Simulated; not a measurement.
# BP (F-43m): modes against biaxial strain in the (001) plane, part 3 of 3

Aim: how do the optical modes of BP (F-43m) shift and split under this strain?

DFT PBE, scalar-relativistic, plane waves, PAW; PAW set soft_1.

So far, mean high-frequency dielectric constant: step 4 (zone-centre response at rest) 9.16; step 6 (strain 4 %) 9.28.

**8. Zone-centre modes of the member: biaxial strain of -4 % in the (001) plane**

The zone-centre modes follow for biaxial strain of -4 % in the (001) plane, with the response to a field.

The input, input.yaml:

```yaml
crystal:
  lattice:
    - [0.0, 2.1831412483, 2.3136655105]
    - [2.1831412483, 0.0, 2.3136655105]
    - [2.1831412483, 2.1831412483, 0.0]
  atoms:
    - { symbol: B, position: [0.0, 0.0, 0.0] }
    - { symbol: P, position: [0.75, 0.75, 0.75] }
kpoints:
  mp_grid: { grid: [12, 12, 12] }
hamiltonian:
  xc: pbe
  pseudopotentials: { kind: paw, paw: { folder: soft_1 } }
scf:
  occupations: { method: fixed }
output:
  eigenvalues: true
phonons:
  method: dfpt
  dielectric: true
  rigid_motions: translations
```

Run with:

```bash
$ dft run input.yaml --threads 4 --pin off --max-ram 10240MiB --backend cpu --events-out ev --progress --plain --runs-dir out
```

Numbers of over 12 decimals in the logs are rounded to 6 here.

The log of the run:

```text
[...]
Crystal: 2 atoms, lattice volume = 22.054 Å³
Basis set: ecut = 420 eV, 427 PW (Γ), exchange–correlation on 48×48×48 points (8 copies of the dense FFT grid, shifted against one another)
Bands: 8, of which v1, the nominal top of the filled ones, is band 4 counted from 1 (3 counted from 0)
Symmetry: 8 space group operations
k-points: 868 of 1728 (irreducible under 1 space group operation, time reversal used)
[...]
optical modes at Γ + LO–TO along q̂ = [1.0000, 0.0000, 0.0000]:
      ω (cm⁻¹)  modes    IR ((D/Å)²/amu)
[...]
optical modes at Γ + LO–TO along q̂ = [0.0000, 1.0000, 0.0000]:
      ω (cm⁻¹)  modes    IR ((D/Å)²/amu)
[...]
849.35      1             1.2581
        857.88      1             1.4733
  optical modes at Γ + LO–TO along q̂ = [0.0000, 0.0000, 1.0000]:
      ω (cm⁻¹)  modes    IR ((D/Å)²/amu)
        848.51      2             2.9467
        856.61      1             1.2581
[key lines of the parts left out:]
SCF converged after 8 iterations
Free energy (F): -912.351293 eV
Fermi energy:    10.262757 eV
```

The job ended after 29 s (4 threads of Arm Neoverse V2, shared host; peak memory 0.96 GiB).

Numbers from this step:

| Item | Value |
| --- | --- |
| sum-rule residual before enforcement | 2.88e-5 eV/Å² |
| miss of the charge sum rule | 5.94e-4 e |
| estimated error of the dielectric tensor | 0.02744 |
| estimated error of the Born charges | 0.005908 e |
| highest optical mode at the zone centre (no LO-TO term) | 849.4 cm⁻¹ |
| lowest optical zone-centre mode | 848.5 cm⁻¹ |
| mean high-frequency dielectric constant | 9.217 |
| largest Born charge (third of the trace) | -0.6973 e |
| mean static dielectric constant | 9.405 |
| top of the zone-centre spectrum with the field | 857.9 cm⁻¹ |

Without the LO-TO term. Patterns of degenerate modes are one choice out of their space. Modes at Γ, with each element's share of the kinetic energy:

| mode | frequency (cm⁻¹) | symmetry | B % | P % |
| --- | --- | --- | --- | --- |
| 1 | 0.0 | acoustic | 26 | 74 |
| 2 | 0.0 | acoustic | 26 | 74 |
| 3 | 0.0 | acoustic | 26 | 74 |
| 4 | 848.5 | E | 74 | 26 |
| 5 | 848.5 | E | 74 | 26 |
| 6 | 849.4 | B2 | 74 | 26 |

Transverse modes. Lines of the infrared spectrum (strongest = 100):

```
position (cm⁻¹)  relative intensity
            848                 100
            849                  43
```

Without the LO-TO term the lowest optical mode is real, 849 cm⁻¹, and the highest lies at 849.4 cm⁻¹.

**9. All members side by side**

The members are set side by side, also those not shown above.

Stress is positive in compression; energies are extrapolated to zero smearing, and E0 is that at rest; the axis is the normal of the plane; the edges not held and the atoms are relaxed in each cell. State of the crystal along the series:

| strain (%) | in-plane stress (GPa) | free strain along [001] (%) | E - E0 (meV/atom) | gap on mesh (eV) | ε∞ along the axis | ε∞ across the axis, mean | ε0 along the axis | ε0 across the axis, mean | largest Born charge in size, a third of the trace (e) | top mode with the field, highest of q along x, y and z (cm⁻¹) |
| --- | --- | --- | --- | --- | --- | --- | --- | --- | --- | --- |
| -4 | 17.58 | 1.74 | 48.51 | 0.7072 | 9.821 | 8.915 | 9.989 | 9.113 | 0.6973 | 857.9 |
| -3 | 12.73 | 1.303 | 26.76 | 0.847 | 9.635 | 8.959 | 9.784 | 9.13 | 0.6458 | 844.9 |
| -2 | 8.193 | 0.8651 | 11.67 | 0.984 | 9.462 | 9.015 | 9.593 | 9.159 | 0.5948 | 831.5 |
| -1 | 3.958 | 0.4318 | 2.867 | 1.118 | 9.303 | 9.081 | 9.418 | 9.202 | 0.5442 | 817.9 |
| 0 | 0.007948 | 0 | 0 | 1.249 | 9.158 | 9.158 | 9.257 | 9.257 | 0.4932 | 803.9 |
| 1 | -3.674 | -0.4274 | 2.737 | 1.061 | 9.025 | 9.245 | 9.11 | 9.324 | 0.4421 | 791.8 |
| 2 | -7.096 | -0.8587 | 10.74 | 0.8784 | 8.904 | 9.344 | 8.977 | 9.404 | 0.3908 | 780.2 |
| 3 | -10.27 | -1.29 | 23.7 | 0.702 | 8.797 | 9.453 | 8.858 | 9.498 | 0.3391 | 769 |
| 4 | -13.22 | -1.723 | 41.31 | 0.5317 | 8.702 | 9.575 | 8.752 | 9.605 | 0.287 | 758.2 |

Without the LO-TO term; optical modes are counted from below at rest and tracked from member to member by their patterns, and modes that stay within 0.3 cm⁻¹ of each other stand once; labels, where given, are those at rest; the edges not held and the atoms are relaxed in each cell. Optical modes along the series:

```csv
strain (%),"optical mode 1 T2, doublet (cm⁻¹)","optical mode 2 T2, singlet (cm⁻¹)"
-4,848.5,849.4
-3,837,836.3
-2,825,823.7
-1,812.5,811.5
0,799.6,799.6
1,786.3,788.1
2,772.6,777
3,758.6,766.3
4,744.3,756
```

Value and slope at zero strain of a cubic (a lower polynomial where under five rows exist) through the rows within 2 % of rest. Slopes at rest:

| mode | frequency (cm⁻¹) | shift per percent of strain (cm⁻¹) | shift per GPa of compressive stress (cm⁻¹) |
| --- | --- | --- | --- |
| optical mode 1 T2, doublet | 799.6 | -13.11 | 3.44 |
| optical mode 2 T2, singlet | 799.6 | -11.68 | 3.06 |

**10. What came out**

```
members                                                          : 9
highest optical mode at the zone centre (no LO-TO term), at rest : 799.6 cm⁻¹
biaxial modulus in the (001) plane                               : 381 GPa
optical mode 1 T2, doublet, shift per percent                    : -13.11 cm⁻¹
optical mode 2 T2, singlet, shift per percent                    : -11.68 cm⁻¹
```

The stress changes by 3.81 GPa for each percent, a biaxial modulus of 381 GPa in the (001) plane. For each percent the free edge responds with -0.43 %. The strain lowers the symmetry: the level at 799.6 cm⁻¹ splits, into 848.5 and 849.4 cm⁻¹ at -4 %. The fastest shift in the table of slopes is -13.1 cm⁻¹ for each percent (optical mode 1 T2, doublet), or 3.4 cm⁻¹ for each GPa of compressive stress. For small strain, the measured shift of a line that Raman or infrared light can see, divided by its slope, estimates the stress, if the state of stress is of this kind. For infrared-active modes these slopes hold for the transverse lines; longitudinal ones carry the field and shift otherwise. These are harmonic frequencies at zero temperature: anharmonic shifts, linewidths and thermal expansion are left out. Only the zone centre was solved, so an instability at another wavevector cannot show here.

[Logs are printed without paths, hosts, clocks, repeated set-up lines and the standing remarks that a program may print on its own settings, such as how far it seeks lower states.]

[Hosts, paths, dates, database ids (printed as entryN), source tags and the programs' standing remarks are cut or masked in the printed files.]
